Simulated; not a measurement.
## What other settings do to the phonons of CsI (Pm-3m)

Aim: a phonon run on CsI (Pm-3m) at the usual settings, then tests of other inputs against it.

Program: an electronic-structure code. Level of theory: DFT PBEsol, scalar-relativistic, plane waves, PAW; PAW set soft_1. Results are calculated unless marked as measured.

### 1. Starting point

The structure is cubic, space group Pm-3m (No. 221). The conventional cell has a = 4.507 Å, b = 4.507 Å, c = 4.507 Å, α = 90.00°, β = 90.00°, γ = 90.00°. Cs has 8 I at 3.90 Å nearest. I has 8 Cs at 3.90 Å nearest. Farther neighbours and most contacts between anions are not listed.

### 2. Zone-centre response

The cell comes from relaxations at this level that are not shown. The zone centre comes first: it holds the modes that light can see, as far as symmetry allows. The response to a homogeneous field gives the Born charges and the dielectric tensor, and its change with displacement the Raman tensors.

The input, input.yaml:

```yaml
crystal:
  lattice:
    - [4.5070059733, 0.0, 0.0]
    - [0.0, 4.5070059733, 0.0]
    - [0.0, 0.0, 4.5070059733]
  atoms:
    - { symbol: Cs, position: [0.0, 0.0, 0.0] }
    - { symbol: I, position: [0.5, 0.5, 0.5] }
kpoints:
  mp_grid: { grid: [8, 8, 8] }
hamiltonian:
  xc: pbesol
  pseudopotentials: { kind: paw, paw: { folder: soft_1 }, xc_functional: pbe }
scf:
  occupations: { method: fixed }
output:
  eigenvalues: true
phonons:
  method: dfpt
  dielectric: true
  rigid_motions: translations
  raman: true
```

Run with:

```sh
$ dft run input.yaml --threads 4 --pin off --max-ram 10240MiB --backend cpu --events-out ev --progress --plain --runs-dir out
```

Numbers of over 12 decimals in the logs are rounded to 6 here.

The program printed:

```text
Engine: dft, aarch64-unknown-linux-gnu
Pseudopotentials: kind: paw
Pseudopotential: Cs, paw, valence charge 9, recommended cutoff 420 eV (normal), soft_1/Cs.paw
Pseudopotential: I, paw, valence charge 17, recommended cutoff 420 eV (normal), soft_1/I.paw
Functional definition: PBEsol
  exchange = pbesol_x
  correlation = pbesol_c
Crystal: 2 atoms, lattice volume = 91.551 Å³
Basis set: ecut = 420 eV, 1791 PW (Γ), exchange–correlation on 64×64×64 points (8 copies of the dense FFT grid, shifted against one another)
Bands: 17, of which v1, the nominal top of the filled ones, is band 13 counted from 1 (12 counted from 0)
Symmetry: 48 space group operations
k-points: 75 of 512 (irreducible under 8 space group operations, time reversal used)
Non-local potential: Cs, projectors of the file, l = 0: 3, l = 1: 2, l = 2: 2, l = 3: 2
Non-local potential: I, projectors of the file, l = 0: 2, l = 1: 2, l = 2: 2, l = 3: 1
PAW form: soft (Blöchl's): semilocal exchange-correlation on the pseudo side does not see the compensation charge
PAW frozen core: Cs, regenerated for the run's functional, and the local potential with it (the file was generated under x = pbe(κ = 0.804, μ = 0.219515), c = pbe(β = 0.066725))
PAW frozen core: I, regenerated for the run's functional, and the local potential with it (the file was generated under x = pbe(κ = 0.804, μ = 0.219515), c = pbe(β = 0.066725))
PAW one-centre angular grid: Cs, 194 points (default); XC on 64 Gauss nodes
PAW one-centre angular grid: I, 590 points (default); XC on 64 Gauss nodes
Initial density: superposition of atomic densities (chi_scale 0.1, normalization cell, long waves kept (reshape's long-wave potential 0.00 eV rms))
Initial wavefunctions: pseudopotential atomic-orbital guess
Functional: x = pbesol(κ = 0.804, μ = 0.123457), c = pbesol(β = 0.046)
SCF iter   1: F=—  HF=-13022.597625 eV  |F-HF|=—  |Δ(HF+E_count)|=         —  Δρ=3.71e-2  dr2=3.10e0  ethr=3.10e-3  ⟨swp⟩=4.6  Hψ=5988  notcnv=0  defer=128
preconditioner: auto → Resta (q_TF=auto, 2.212 Å⁻¹)  ε∞=2.9  [insulator: Δε(μ)=2.190 eV  Ē_g=10.426 eV  n_scr=18 (ndim 8)  ℏωp=14.5 eV  f_vac=0.001  ε∞_Penn≈2.9]
SCF iter   2: F=—  HF=-13021.512783 eV  |F-HF|=—  |Δ(HF+E_count)|=    1.08e0  Δρ=1.23e-2  dr2=3.42e-1  ethr=3.10e-3  ⟨swp⟩=3.1  Hψ=3711  notcnv=0  defer=108
SCF iter   3: F=—  HF=-13021.396111 eV  |F-HF|=—  |Δ(HF+E_count)|=   1.17e-1  Δρ=3.34e-3  dr2=1.66e-2  ethr=1.31e-3  ⟨swp⟩=3.6  Hψ=2191  notcnv=0  defer=133
SCF iter   4: F=—  HF=-13021.400873 eV  |F-HF|=—  |Δ(HF+E_count)|=   4.76e-3  Δρ=1.05e-3  dr2=1.66e-3  ethr=6.37e-5  ⟨swp⟩=3.0  Hψ=2702  notcnv=0  defer=145
SCF iter   5: F=—  HF=-13021.401042 eV  |F-HF|=—  |Δ(HF+E_count)|=   1.69e-4  Δρ=1.69e-4  dr2=2.67e-5  ethr=6.38e-6  ⟨swp⟩=2.2  Hψ=1968  notcnv=0  defer=145
SCF iter   6: F=—  HF=-13021.401097 eV  |F-HF|=—  |Δ(HF+E_count)|=   5.54e-5  Δρ=2.47e-5  dr2=6.33e-7  ethr=1.03e-7  ⟨swp⟩=2.0  Hψ=1883  notcnv=0  defer=145
SCF iter   7: F=—  HF=-13021.401100 eV  |F-HF|=—  |Δ(HF+E_count)|=   2.31e-6  Δρ=4.84e-6  dr2=2.67e-8  ethr=2.44e-9  ⟨swp⟩=2.0  Hψ=1875  notcnv=0  defer=133
SCF iter   8: F=—  HF=-13021.401100 eV  |F-HF|=—  |Δ(HF+E_count)|=   3.51e-8  Δρ=1.04e-6  dr2=9.07e-10  ethr=1.03e-10  ⟨swp⟩=2.0  Hψ=2250  notcnv=0  defer=135
SCF iter   9: F=-13021.401100 eV  HF=-13021.401100 eV  |F-HF|=2.00e-11  |Δ(HF+E_count)|=  2.20e-10  Δρ=1.64e-7  dr2=2.59e-11  ethr=1.00e-12  ⟨swp⟩=12.3  Hψ=9594  notcnv=0
SCF 1 converged in 9 iterations: F = -13021.401100 eV  dr2 = 2.59e-11
  greatest PAW one-centre occupation: 0.999 electrons in one spin orbital (limit 2), on the I atom at site 1 (counted from 0), in its partial waves of l = 2
DFPT response loops at Γ: preconditioner auto → none (the input reference at scf.mixing.eps_inf says where Resta's filter doesn't serve); β = 0.50; Broyden in place of MSR1
── the response to a field inside a basis, on 8×8×8 k-points: an SCF that follows is theirs, and a resumed run solves both again ──
Bands: 14, of which v1, the nominal top of the filled ones, is band 13 counted from 1 (12 counted from 0)
k-points: 20
Initial density: handed on by an earlier stage of this run
Initial wavefunctions: pseudopotential atomic-orbital guess (no wavefunctions were taken with the density)
Eigensolver: Dense (20 Hₖ)
SCF iter   1: F=—  HF=-13021.392636 eV  |F-HF|=—  |Δ(HF+E_count)|=         —  Δρ=6.70e-5  dr2=8.17e-7  ethr=1.00e-1
preconditioner: auto → Resta (q_TF=auto, 2.212 Å⁻¹)  ε∞=3.1  [insulator: Δε(μ)=4.233 eV  Ē_g=9.942 eV  n_scr=18 (ndim 8)  ℏωp=14.5 eV  f_vac=0.006  ε∞_Penn≈3.1]
SCF iter   2: F=—  HF=-13021.392638 eV  |F-HF|=—  |Δ(HF+E_count)|=   1.98e-6  Δρ=3.52e-5  dr2=2.47e-7  ethr=3.14e-9
SCF iter   3: F=—  HF=-13021.392639 eV  |F-HF|=—  |Δ(HF+E_count)|=   8.32e-7  Δρ=2.32e-6  dr2=7.44e-9  ethr=9.51e-10
SCF iter   4: F=—  HF=-13021.392639 eV  |F-HF|=—  |Δ(HF+E_count)|=   5.76e-9  Δρ=8.23e-7  dr2=6.13e-10  ethr=2.86e-11
SCF iter   5: F=-13021.392639 eV  HF=-13021.392639 eV  |F-HF|=5.28e-11  |Δ(HF+E_count)|=   1.22e-9  Δρ=1.48e-7  dr2=2.26e-11  ethr=2.36e-12
SCF 1 converged in 5 iterations: F = -13021.392639 eV  dr2 = 2.26e-11
DFPT response loops at Γ: mixed as the last ones told, above
DFPT response loops at Γ: mixed as the last ones told, above
SCF converged after 9 iterations
Free energy (F): -13021.401100 eV
Harris-Foulkes:  -13021.401100 eV  (|F-HF|=2.00e-11)
Internal energy: -13021.401100 eV  (E = F + TS)
E sigma→0 (E₀):  -13021.401100 eV
Fermi energy:    4.284588 eV
--- Per-component energies (eV) ---
  E_band       = -426.367564
  E_kinetic    = 304.261612
  E_local      = -2578.562510  (includes V_loc(G=0)·N_el)
  E_nonlocal   = 142.401068
  E_hartree    = 1146.966877
  E_xc         = -285.844729
  E_vxc        = -249.181950  (∫ρ·V_xc dr)
  E_paw        = -9682.141546  (= ΣΔE_a)
  E_vpaw       = -339.217209  (= ΣTr[D̂ρ^β])
  E_aug_tail   = -0.002477  (compensation charges beyond the density's cutoff)
  E_ewald      = -2069.035693
  E_core_change = 0.556300  (= ΣΔE_core)
  E_smearing   = -0.000000  (= −TS)
  E_closure    = -0.000000  (closes the sum)
  Σ components = -13021.401100   (vs F -13021.401100, Δ=0.00e0)
--- Band table (eV; the first three rows and the last of 75) ---
  k-point 0: bands = [... 9 lower, -2.6874, 4.2055, 4.2055, 4.2055, 8.1298, 8.3179, 8.3179, 12.1379]
  k-point 1: bands = [... 9 lower, -2.6762, 3.8828, 4.1794, 4.1794, 8.4148, 8.4833, 8.7137, 12.0635]
  k-point 2: bands = [... 9 lower, -2.6490, 3.2686, 4.1151, 4.1151, 8.6965, 9.2670, 9.7062, 11.9981]
  k-point 74: bands = [... 9 lower, -2.9747, 2.8578, 2.8578, 2.8578, 11.4849, 11.4849, 11.4849, 12.2995]
--- Phonons (Γ-DFPT): 2 representative perturbations + reference, on 75 of 512 k-points (Σ response iterations 6) ---
  k mesh reduced under 8 symmetry operations, with k and −k counted as one. Each operation leaves every solved perturbation unchanged. A smaller set is not considered because the run solves the response to a homogeneous field
  ASR residual: 1.689e-4 → 0.000e0 eV/Å²; symmetrization residual: 1.261e-5 eV/Å²
  ASR residual per site (eV/Å²): 1.15e-5 1.69e-4
  Γ frequencies (cm⁻¹): 0.00 0.00 0.00 58.36 58.36 58.36
  ε∞ (high-frequency dielectric tensor):
        3.498805    -0.000000     0.000000
       -0.000000     3.498805     0.000000
        0.000000     0.000000     3.498805
  ε⁰ (static dielectric tensor: ions relaxed, cell fixed):
        7.754046    -0.000000     0.000000
       -0.000000     7.754046     0.000000
        0.000000     0.000000     7.754046
  ε⁰ − ε∞ (ionic part):
        4.255241    -0.000000     0.000000
       -0.000000     4.255241     0.000000
        0.000000     0.000000     4.255241
  softest optical mode at Γ: 58.36 cm⁻¹; the repairs (sum rule, projections) moved no ω² at Γ by more than (0.72 cm⁻¹)²
  Born effective charges Z* (e; rows j = field, columns β = displacement):
    site 0:
         1.32304    0.00000    0.00000
        -0.00000    1.32304    0.00000
         0.00000    0.00000    1.32304
    site 1:
        -1.32304   -0.00000    0.00000
         0.00000   -1.32304    0.00000
         0.00000   -0.00000   -1.32304
  Z* charge neutrality: 1.191e-3 e pre-enforcement
  solved inside a basis spanned on kpoints, on 8×8×8 k-points transformed towards the longest dipole: ε∞ is read to err by 1.0e-2, Z* by 1.8e-2 e (field_mesh: kpoints solves on kpoints); Z* is corrected for what the basis lacks
  Raman tensors (in the event stream and the table raman_tensors.tsv): an entry may err by 1.7e-3 Å², one of the second-order susceptibility by 4.8e-19 pm/V (basis, points and sum rule); their sum over the sites missed zero by 2.915e-20 Å² ahead of its enforcement
  optical modes at Γ without the LO–TO term, one row a degenerate level:
      ω (cm⁻¹)  modes    IR ((D/Å)²/amu)  static Raman (Å⁴/amu)  depolarisation
         58.36      3             1.8662                 0.0000               —
  optical modes at Γ + LO–TO along q̂ = [1.0000, 0.0000, 0.0000]:
      ω (cm⁻¹)  modes    IR ((D/Å)²/amu)  static Raman (Å⁴/amu)  depolarisation
         58.36      2             1.2442                 0.0000               —
         86.88      1             0.6221                 0.0000               —
  optical modes at Γ + LO–TO along q̂ = [0.0000, 1.0000, 0.0000]:
      ω (cm⁻¹)  modes    IR ((D/Å)²/amu)  static Raman (Å⁴/amu)  depolarisation
         58.36      2             1.2442                 0.0000               —
         86.88      1             0.6221                 0.0000               —
  optical modes at Γ + LO–TO along q̂ = [0.0000, 0.0000, 1.0000]:
      ω (cm⁻¹)  modes    IR ((D/Å)²/amu)  static Raman (Å⁴/amu)  depolarisation
         58.36      2             1.2442                 0.0000               —
         86.88      1             0.6221                 0.0000               —
```

Elapsed: 70 s, on 4 threads of Arm Neoverse V1, shared host; peak memory 0.92 GiB.

Reading the cycles: dr2 is the Hartree energy of the density residual (eV), the measure of convergence; HF is the Harris–Foulkes estimate of the energy, which meets the free energy F at convergence.

This step gave:

| Item | Value |
| --- | --- |
| gap on the k-mesh | 3.845 eV |
| volume per atom | 45.78 Å³ |
| sum-rule residual before enforcement | 1.69e-4 eV/Å² |
| miss of the charge sum rule | 0.001191 e |
| estimated error of the dielectric tensor | 0.01043 |
| estimated error of the Born charges | 0.01834 e |
| point group | m-3m |
| highest optical mode at the zone centre (no LO-TO term) | 58.36 cm⁻¹ |
| lowest optical zone-centre mode | 58.36 cm⁻¹ |
| mean high-frequency dielectric constant | 3.499 |
| largest Born charge (third of the trace) | 1.323 e |
| mean static dielectric constant | 7.754 |
| top of the zone-centre spectrum with the field | 86.88 cm⁻¹ |

Without the LO-TO term. Patterns of degenerate modes are one choice out of their space. Modes at Γ, with each element's share of the kinetic energy:

| mode | frequency (cm⁻¹) | symmetry | Cs % | I % |
| --- | --- | --- | --- | --- |
| 1 | 0.0 | acoustic | 51 | 49 |
| 2 | 0.0 | acoustic | 51 | 49 |
| 3 | 0.0 | acoustic | 51 | 49 |
| 4 | 58.4 | T1u | 49 | 51 |
| 5 | 58.4 | T1u | 49 | 51 |
| 6 | 58.4 | T1u | 49 | 51 |

Displacements in mode 6 (58.4 cm⁻¹), the largest set to 1:
```
Cs1  0.00  0.00 -0.95
I2   0.00  0.00  1.00
```

Before it was imposed, the acoustic sum rule was missed by 1.7e-4 eV/Å² and the charge sum rule by 0.0012 e. Small misses are needed for a sound result but don't prove that mesh and cutoff are converged. The lowest optical mode is real, 58.4 cm⁻¹.

### 3. The dispersion

Stability and thermal properties need the whole zone. Linear response on a 4×4×4 q mesh gives force constants as far as a supercell of that size would, and the tensors from the zone-centre run are typed in so that the long-range dipole term is interpolated apart.

input.yaml, the sections that differ from step 2:

```yaml
phonons:
  method: dfpt
  qmesh: [4, 4, 4]
  temperatures: { t_max: 1000, t_step: 50 }
  qpath:
    path:
      - [[0.0, 0.0, 0.0], [0.0, 0.5, 0.0], [0.5, 0.5, 0.0], [0.0, 0.0, 0.0], [0.5, 0.5, 0.5], [0.0, 0.5, 0.0]]
      - [[0.5, 0.5, 0.5], [0.5, 0.5, 0.0]]
    npoints: 10
  non_analytic_term:
    high_frequency_dielectric_tensor: [[3.4988, 0.0, 0.0], [0.0, 3.4988, 0.0], [0.0, 0.0, 3.4988]]
    born_effective_charges:
      - { species: Cs, tensor: [[1.323, 0.0, 0.0], [0.0, 1.323, 0.0], [0.0, 0.0, 1.323]] }
      - { species: I, tensor: [[-1.323, 0.0, 0.0], [0.0, -1.323, 0.0], [0.0, 0.0, -1.323]] }
    source: "zone-centre run at this cell"
# crystal, kpoints, hamiltonian, scf, output: as in step 2
```

The program printed:

```text
[...]
Crystal: 2 atoms, lattice volume = 91.551 Å³
Basis set: ecut = 420 eV, 1791 PW (Γ), exchange–correlation on 64×64×64 points (8 copies of the dense FFT grid, shifted against one another)
Bands: 17, of which v1, the nominal top of the filled ones, is band 13 counted from 1 (12 counted from 0)
Symmetry: 48 space group operations
k-points: 35 of 512
[...]
SCF iter   1: F=—  HF=-13022.597636 eV  |F-HF|=—  |Δ(HF+E_count)|=         —  Δρ=3.71e-2  dr2=3.10e0  ethr=3.10e-3  ⟨swp⟩=4.5  Hψ=2824  notcnv=0  defer=57
[...]
SCF iter  10: F=-13021.401100 eV  HF=-13021.401100 eV  |F-HF|=0.00e0  |Δ(HF+E_count)|=  2.18e-11  Δρ=2.74e-8  dr2=8.55e-13  ethr=1.00e-12  ⟨swp⟩=10.9  Hψ=3995  notcnv=0
SCF 1 converged in 10 iterations: F = -13021.401100 eV  dr2 = 8.55e-13
[...]
NSCF: frozen V_eff on 35 k-points
[...]
DFPT response loops at q = (0, 0, 0) (fractional): preconditioner auto → none (the input reference at scf.mixing.eps_inf says where Resta's filter doesn't serve); β = 0.50; Broyden in place of MSR1
[...]
SCF converged after 10 iterations
Free energy (F): -13021.401100 eV
[...]
Internal energy: -13021.401100 eV  (E = F + TS)
E sigma→0 (E₀):  -13021.401100 eV
Fermi energy:    4.284589 eV
[...]
--- Band table (eV; the first three rows and the last of 35) ---
  k-point 0: bands = [... 9 lower, -2.6874, 4.2055, 4.2055, 4.2055, 8.1298, 8.3179, 8.3179, 12.1379]
  k-point 1: bands = [... 9 lower, -2.6762, 3.8828, 4.1794, 4.1794, 8.4148, 8.4833, 8.7137, 12.0635]
  k-point 2: bands = [... 9 lower, -2.6490, 3.2686, 4.1151, 4.1151, 8.6965, 9.2670, 9.7062, 11.9981]
  k-point 34: bands = [... 9 lower, -2.9747, 2.8578, 2.8578, 2.8578, 11.4849, 11.4849, 11.4849, 12.2995]
--- Phonons (Γ-DFPT): 2 representative perturbations + reference (Σ response iterations 6) ---
  ASR residual: 5.369e-5 → 0.000e0 eV/Å²; symmetrization residual: 3.994e-5 eV/Å²
  ASR residual per site (eV/Å²): 4.97e-5 5.37e-5
  Γ frequencies (cm⁻¹): 0.00 0.00 0.00 58.36 58.36 58.36
--- Phonons (arbitrary-q DFPT): 10 irreducible q on the 4×4×4 mesh ---
  q = [0.0000, 0.0000, 0.0000] (star 1, of the zone-centre solve; hermiticity 9.82e-5, symmetrization 2.15e-10): -0.00 -0.00 0.00 58.36 58.36 58.36
  q = [0.0000, 0.0000, 0.2500] (star 6, 4 solved perturbations in 640 linear systems a pass and spin channel, the states on 200 of 512 k-point pairs; hermiticity 1.88e-6, symmetrization 1.25e-11): 22.16 22.16 39.78 53.94 53.94 82.63
[...]
q = [0.0000, 0.2500, -0.5000] (star 12, 6 solved perturbations on 200 of 512 k-point pairs; hermiticity 4.00e-5, symmetrization 1.02e-8): 37.01 42.19 42.48 47.63 63.77 65.54
[...]
sum rule: each row above includes the acoustic sum rule's correction from the zone centre's row sums; it moved no ω² by more than (0.34 cm⁻¹)²
  mesh force constants: q→R imaginary residual 1.89e-18; ASR residual 5.369e-5 → 0.000e0 eV/Å²; symmetrization residual 1.110e-15 eV/Å²
  interpolated dispersion: 63 rows × 6 modes
  density of states and harmonic sums: on the 16×16×16 q-mesh, interpolated from the force constants of a 4×4×4 supercell (with the dipole–dipole term of supplied tensors)
  largest difference from the sums on the solved wave vectors: F 1.60e-2 eV, S 2.00e-5 and C_V 3.98e-6 eV/K
  zero-point energy: 0.018471 eV/cell   skipped modes (ω ≤ 0): 3   left out of the sums: 1.22e-4 of the cell's modes: C_V's classical limit lies that fraction below 3 k_B per atom; for a crystal, a wire or a layer, F and S can be off by more, and a phonons.interpolated_qmesh denser along its periods is the remedy for the sampling
```

Run time: 3.5 min. Hardware: 4 threads; peak memory 1.5 GiB; 14 min of CPU time.

This step gave:

```yaml
sum_rule_residual_before_enforcement: 5.37e-5 eV/Å²
lowest_frequency_on_the_path: 0 cm⁻¹
highest_frequency_on_the_path_or_at_a_solved_wavevector: 86.9 cm⁻¹
mean_frequency: 49.7 cm⁻¹
debye_temperature_second_moment: 95 K
logarithmic_mean_frequency: 47.7 cm⁻¹
lowest_mode_on_the_q_mesh_acoustic_modes_at_gamma_apart: 22.16 cm⁻¹
zero_point_energy_per_atom: 9.24 meV
heat_capacity_at_300_k: 24.82 J/(mol atoms K)
vibrational_entropy_at_300_k: 61.82 J/(mol atoms K)
```

Frequencies (cm⁻¹) solved at each irreducible wavevector; negative means imaginary. Frequencies by wavevector, by row:

| q in reciprocal lattice units | star | mode 1 | mode 2 | mode 3 | mode 4 | mode 5 | mode 6 |
| --- | --- | --- | --- | --- | --- | --- | --- |
| 0 0 0 | 1 | 0 | 0 | 0 | 58.4 | 58.4 | 58.4 |
| 0 0 0.25 | 6 | 22.2 | 22.2 | 39.8 | 53.9 | 53.9 | 82.6 |
| 0 0 -0.5 | 3 | 38.3 | 38.3 | 43.9 | 43.9 | 67.3 | 68.3 |
| 0 0.25 0.25 | 12 | 27.8 | 30.5 | 50 | 50 | 62.8 | 68.4 |
| 0 0.25 -0.5 | 12 | 37 | 42.2 | 42.5 | 47.6 | 63.8 | 65.5 |
| 0 -0.5 -0.5 | 3 | 35.7 | 40.3 | 40.7 | 40.7 | 66.8 | 66.8 |
| 0.25 0.25 0.25 | 8 | 36.6 | 36.6 | 51.9 | 59.3 | 59.3 | 59.4 |
| 0.25 0.25 -0.5 | 12 | 41.5 | 45.6 | 45.7 | 52.4 | 60.6 | 63.5 |
| 0.25 -0.5 -0.5 | 6 | 44.9 | 45.1 | 45.1 | 51.7 | 63.9 | 63.9 |
| -0.5 -0.5 -0.5 | 1 | 51.9 | 51.9 | 51.9 | 58.7 | 58.7 | 58.7 |

Symmetry leaves 10 wavevectors to solve. The lowest mode among them, the acoustic zeros apart, lies at q = (0, 0, 0.25) and is real, 22.2 cm⁻¹.

### 4. Test: a key typed from memory

The change under test: a key typed from memory. Against the base run the input also has no typed dielectric and Born tensors, no q mesh and a cap on SCF iterations.

This step: DFT PBEsol, scalar-relativistic, plane waves, PAW.

input.yaml, the sections that differ from step 3:

```yaml
scf:
  occupations: { method: fixed }
  max_iter: 70
phonons:
  method: dfpt
  qgrid: [2, 2, 2]
# crystal, kpoints, hamiltonian, output: as in step 3
```

The program printed:

```text
Error: YAML parse error: error: line 21 column 3: unknown field `qgrid`, expected one of method, supercell, amplitude, qpath, qmesh, interpolated_qmesh, qpoints, eigenvectors, temperatures, dr2_threshold, exx_dynamical_matrix_threshold, symmetry_images, mixed_precision, dielectric, raman, dynamical_quadrupoles, non_analytic_term, field_mesh, carrier_screening, isolated, response_accuracy, lo_to_directions, rigid_moti [...]
  --> <input>:21:3
   |
19 | phonons:
20 |   method: dfpt
21 |   qgrid: [2, 2, 2]
   |   ^ unknown field `qgrid`, expected one of method, supercell, amplitude, qpath, qmesh, interpolated_qmesh, qpoints, eigenvectors, temperatures, dr2_threshold, exx_dynamical_matrix_threshold, symmetry_images, mixed_precision, dielectric, raman, dynamical_quadrupoles, non_analytic_term, field_mesh, carrier_screening, isolated, response_accuracy, lo_to_directions, rigid_motions, displaced_sites, displacement_patterns, masses, electron_phonon_deformation_potentials, third_order, lattice_thermal_conductivity, electrical_resistivity, superconductivity, electron_phonon_force_constants, electron_occupations, carrier_mobility, self_consistent, thermal_expansion, commensurate_couplings
```

The job ended after 0.02 s (4 threads; peak memory 0.023 GiB).

The input was rejected at the start.

The program's message: “Error: YAML parse error: error: line 21 column 3: unknown field `qgrid`, expected one of method, supercell, amplitude, qpath, qmesh, interpolated_qmesh, qpoints, eigenvectors, temperatures, dr2_thresh …”

A key was misspelt on purpose.

(Continued in part 2 of 2.)

[Logs are printed without paths, hosts, clocks, repeated set-up lines and the standing remarks that a program may print on its own settings, such as how far it seeks lower states.]

[Hosts, paths, dates, database ids (printed as entryN), source tags and the programs' standing remarks are cut or masked in the printed files.]
